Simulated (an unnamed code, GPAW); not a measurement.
In2SeS sheet (P3m1):

```xyz
4
Lattice="4.0028 0.0000 0.0000 -2.0014 3.4666 0.0000 0.0000 0.0000 20.7132" Properties=species:S:1:pos:R:3 pbc="T T T"
In    2.0014    1.1555   11.8647
In    2.0014    1.1555    9.0383
Se    4.0028    0.0000    7.7194
S     4.0028    0.0000   12.9938
```

Task: How large are the leading components of χ(2) far below the gap, by density functional theory with PBE, without spin-orbit coupling?

Result: By program:

```tsv
component	GPAW, PBE, without local fields, mesh 18×18×1 (nm·pm/V)	unnamed code, PBE, with local fields (nm·pm/V)
xxy	87.3	74.4
xxz	6.8	-
yyy	-	74.4
zxx	21.8	-
zzz	13.3	-
```

Sizes are given without sign; a dash marks a component that a run didn't give. The space group P3m1 has no centre of inversion. Far below the gap xxz and zxx should agree (Kleinman symmetry); where they don't, the sum isn't converged. The columns differ in physics, since local fields as a rule lower χ(2), and sums over mesh points converge slowly, so differences of tens of per cent are common.

Note: cells built here by substitution need not match a known phase.

Wall times in the study that this comes from, which may hold more runs than are used here (PBE, In2SeS, 4 atoms), on shared hosts:

| program | run | k-mesh | cutoff | hardware | wall time |
| --- | --- | --- | --- | --- | --- |
| unnamed code | cell relaxation | 7×7×1 | 420 eV | 1 thread of Arm Neoverse V2 | 68 s |
| unnamed code | cell relaxation | 8×8×1 | 420 eV | 4 threads of Intel Xeon 6975P-C (Granite Rapids) | 14 s |
| unnamed code | SCF and bands | 8×8×1 | 420 eV | 4 threads of Intel Xeon 6975P-C (Granite Rapids) | 7.2 s |
| unnamed code | dielectric response | 8×8×1 | 420 eV | 4 threads of Intel Xeon 6975P-C (Granite Rapids) | 14 min |

Each time is that of one step. Some steps read the files of earlier runs, which need not all be listed here.

[Logs are printed without paths, hosts, clocks, repeated set-up lines and the standing remarks that a program may print on its own settings, such as how far it seeks lower states.]
